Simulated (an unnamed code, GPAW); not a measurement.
# Cost against accuracy in the optics of KVS3 (model structure), part 2 of 2

How far do the settings move the optical read-outs of KVS3 (model structure)? The cell was made here by substitution or stacking, whether or not such a phase is known. It was built so: All O replaced by S and Ta replaced by V in the Pm-3m structure of KTaO3. The cell is first relaxed with the unnamed code.

GPAW 26.7.0; DFT, RPBE, plane-wave PAW (GPAW data sets), scalar-relativistic, RPA, optical limit.

So far. Step 3 (Ground state): There are states at the Fermi level within the smearing, so the occupations stay smeared and the carriers get a Drude term. Step 7 (Fewer bands): The Im ε (base run) has a distinct peak at 0.748 eV. 

### Step 8. Local-field cutoff, 130 eV (continued)

The Im ε has structure finer than the step of the table below, so its rows give means over 0.5 eV, whole bins alone (the curve runs from 0.305 to 15.0 eV). Peaks (eV: height): base run 0.75: 40.0; local-field cutoff, 130 eV 0.75: 39.7.

The runs together. The Im ε by photon energy; means over each step:

| photon energy (eV) | base run | local-field cutoff, 130 eV |
| --- | --- | --- |
| 1.0 | 26.2 | 26.0 |
| 1.5 | 12.8 | 12.7 |
| 2.0 | 6.26 | 6.06 |
| 2.5 | 4.15 | 3.97 |
| 3.0 | 3.14 | 3.03 |
| 3.5 | 2.39 | 2.25 |
| 4.0 | 4.65 | 4.16 |
| 4.5 | 4.19 | 4.12 |
| 5.0 | 2.68 | 2.80 |
| 5.5 | 1.44 | 1.50 |
| 6.0 | 1.67 | 1.73 |
| 6.5 | 1.58 | 1.61 |
| 7.0 | 2.27 | 2.25 |
| 7.5 | 2.95 | 2.88 |
| 8.0 | 3.11 | 3.13 |
| 8.5 | 2.35 | 2.39 |
| 9.0 | 2.48 | 2.53 |
| 9.5 | 2.41 | 2.48 |
| 10.0 | 2.48 | 2.53 |
| 10.5 | 2.43 | 2.46 |
| 11.0 | 2.39 | 2.42 |
| 11.5 | 2.13 | 2.16 |
| 12.0 | 1.69 | 1.70 |
| 12.5 | 1.59 | 1.53 |
| 13.0 | 1.45 | 1.37 |
| 13.5 | 1.23 | 1.21 |
| 14.0 | 1.24 | 1.21 |
| 14.5 | 1.04 | 1.04 |

### Step 9. Coarser mesh, 4×4×4

A change of the response mesh tests the sum over the zone.

This step: DFT, RPBE, plane-wave PAW (GPAW data sets), scalar-relativistic, bands at fixed density (GPAW 26.7.0).

Contents of nscf.py:

```python
from ase.dft.bandgap import bandgap
from gpaw import GPAW, FermiDirac

calc = GPAW('gs.gpw').fixed_density(kpts={'size': (4, 4, 4), 'gamma': True}, nbands=62, convergence={'bands': 56},
                                    occupations=FermiDirac(0.05), txt='nscf.txt')
print('gap (eV)', bandgap(calc, output=None)[0])
print('direct gap (eV)', bandgap(calc, direct=True, output=None)[0])
print('top band over the Fermi level (eV)', min(calc.get_eigenvalues(kpt=k)[55] for k in range(len(calc.get_ibz_k_points()))) - calc.get_fermi_level())
calc.write('full.gpw', mode='all')
```

Started as:

```console
$ OMP_NUM_THREADS=1 python nscf.py
```

Numbers of over 12 decimals in the logs are rounded to 6 here.

Output:

```text
Diagonalizing LCAO Hamiltonian
Converting LCAO to pw mode
convergence criteria:
- Maximum integral of absolute [eigenst]ate change: 4e-08 eV^2 / valence electron
maximum number of iterations: 150

SCF iterations
|iter     |      energy | eigst |  dens |  magmom |
|iter:   1||             | +3.31 |       |  -0.1806|
|iter:   2||             | +2.18 |       |  -0.1806|
|iter:   3||             | +1.31 |       |  -0.1806|
[...]
|iter:  13||             | -6.79 |       |  -0.1806|
|iter:  14||             | -7.36 |       |  -0.1806|
|iter:  15||             | -7.70c|       |  -0.1806|
SCF steps: 15
  __  _  _
 | _ |_)|_||  |
 |__||  | ||/\| - 26.7.0

Versions:
  Python: 3.12.14
  ASE:    3.29.0
  Numpy:  2.5.5
  Scipy:  1.18.1
  Libxc:  7.0.0

Input parameters:
  mode=PW(ecut=500.0),
  convergence={'bands': 56},
  gpts=array([25, 25, 25]),
  kpts=MonkhorstPack(size=(4, 4, 4), gamma=True),
  maxiter=150,
  nbands=62,
  occupations=Occupations(name='fermi-dirac', width=0.05, fixmagmom=False),
  parallel={},
  xc=XC(name='RPBE')

--- standard output ---
gap (eV) 0.0
direct gap (eV) 0.0
top band over the Fermi level (eV) 19.854632
```

### Step 10. Dielectric function on the coarser mesh, 4×4×4

The spectrum is a sum over the zone, so the mesh is the first thing to converge.

This step: DFT, RPBE, plane-wave PAW (GPAW data sets), scalar-relativistic, RPA, optical limit (GPAW 26.7.0).

Contents of df.py:

```python
from gpaw.response.df import DielectricFunction

df = DielectricFunction('full.gpw', frequencies={'type': 'nonlinear', 'domega0': 0.03, 'omega2': 8},
                        ecut=50,
                        eta=0.05,
                        nbands=56,
                        rate=0.05,
                        txt='df.txt')
for direction in ['x']:
    df.get_dielectric_function(xc='RPA', direction=direction, filename=f'df_{direction}.csv')
```

Started as:

```console
$ OMP_NUM_THREADS=1 python df.py
```

Output:

```text
Using integrator: PointIntegrator
NonLinearFrequencyDescriptor(from 0.000 to 88.070 eV, 529 points)
Nonperiodic BCs:  [False False False]
Using integrator: PointIntegrator
NonLinearFrequencyDescriptor(from 0.000 to 88.070 eV, 529 points)
Nonperiodic BCs:  [False False False]
Using integrator: PointIntegrator

Calculating chi0 body with:
    Ground state adapter containing:
    Number of spins: 2
    Number of kpoints: 64
    Number of irreducible kpoints: 10
    Number of completely occupied states: 17
    Number of partially occupied states: 25

[...]
Integral kind: spectral function wings

Calculating drude chi0 with:
    Number of frequency points:529
    Plasma frequency decay rate: 0.05 eV

    Ground state adapter containing:
    Number of spins: 2
    Number of kpoints: 64
    Number of irreducible kpoints: 10
    Number of completely occupied states: 17
    Number of partially occupied states: 25

Symmetries of q_c:
    Direct symmetries (Uq -> q): 48
    Indirect symmetries (TUq -> q): 0
In total 48 allowed symmetries.

10 groups of equivalent kpoints. 84.375% reduction.

Integral kind: intraband
Plasma frequency:
[[0.69-0.j 0.  +0.j 0.  +0.j]
 [0.  +0.j 0.69-0.j 0.  +0.j]
 [0.  +0.j 0.  +0.j 0.69-0.j]]
```

The sum runs over mesh points 0.33 Å⁻¹ apart with no interpolation, so peaks are partly noise of the mesh, and the Drude plasma energy, a sum over the Fermi surface, isn't converged.

The Im ε has structure finer than the step of the table below, so its rows give means over 0.5 eV, whole bins alone (the curve runs from 0.305 to 15.0 eV). Peaks (eV: height): base run 0.75: 40.0; dielectric function on the coarser mesh, 4×4×4 0.37: 58.7, 0.75: 87.3.

The runs together. Table of Im ε by photon energy; means over each step:

| photon energy (eV) | base run | dielectric function on the coarser mesh, 4×4×4 |
| --- | --- | --- |
| 1.0 | 26.2 | 39.2 |
| 1.5 | 12.8 | 14.7 |
| 2.0 | 6.26 | 5.24 |
| 2.5 | 4.15 | 9.06 |
| 3.0 | 3.14 | 3.53 |
| 3.5 | 2.39 | 2.91 |
| 4.0 | 4.65 | 5.52 |
| 4.5 | 4.19 | 4.53 |
| 5.0 | 2.68 | 1.10 |
| 5.5 | 1.44 | 1.37 |
| 6.0 | 1.67 | 1.37 |
| 6.5 | 1.58 | 2.02 |
| 7.0 | 2.27 | 2.23 |
| 7.5 | 2.95 | 2.50 |
| 8.0 | 3.11 | 3.37 |
| 8.5 | 2.35 | 2.51 |
| 9.0 | 2.48 | 2.01 |
| 9.5 | 2.41 | 2.36 |
| 10.0 | 2.48 | 2.51 |
| 10.5 | 2.43 | 2.46 |
| 11.0 | 2.39 | 2.60 |
| 11.5 | 2.13 | 2.17 |
| 12.0 | 1.69 | 1.49 |
| 12.5 | 1.59 | 1.56 |
| 13.0 | 1.45 | 1.46 |
| 13.5 | 1.23 | 1.15 |
| 14.0 | 1.24 | 1.11 |
| 14.5 | 1.04 | 1.27 |

### Step 11. Summary of results

In words: The carriers' damping of 0.05 eV is typed, not computed; it shapes the response at the lowest energies. The magnetic state comes from one start and need not be the lowest. In this version of GPAW the matrix elements of the optical limit are incomplete, which can lower ε − 1 by up to a tenth where first-row anions or d states rule, and shift it by more in d metals. GPAW's carrier term has the form −ωp²/(ω + i·rate)², which damps like twice the rate and fails at low energy, so the curves leave the lowest energies out. In the base run the sum runs over mesh points 0.17 Å⁻¹ apart with no interpolation, so peaks are partly noise of the mesh, and the Drude plasma energy, a sum over the Fermi surface, isn't converged.

[Machine, clock and banner lines and Python warnings are left out of the logs.]

[Logs are printed without paths, hosts, clocks, repeated set-up lines and the standing remarks that a program may print on its own settings, such as how far it seeks lower states.]

[Hosts, paths, dates, database ids (printed as entryN), source tags and the programs' standing remarks are cut or masked in the printed files.]
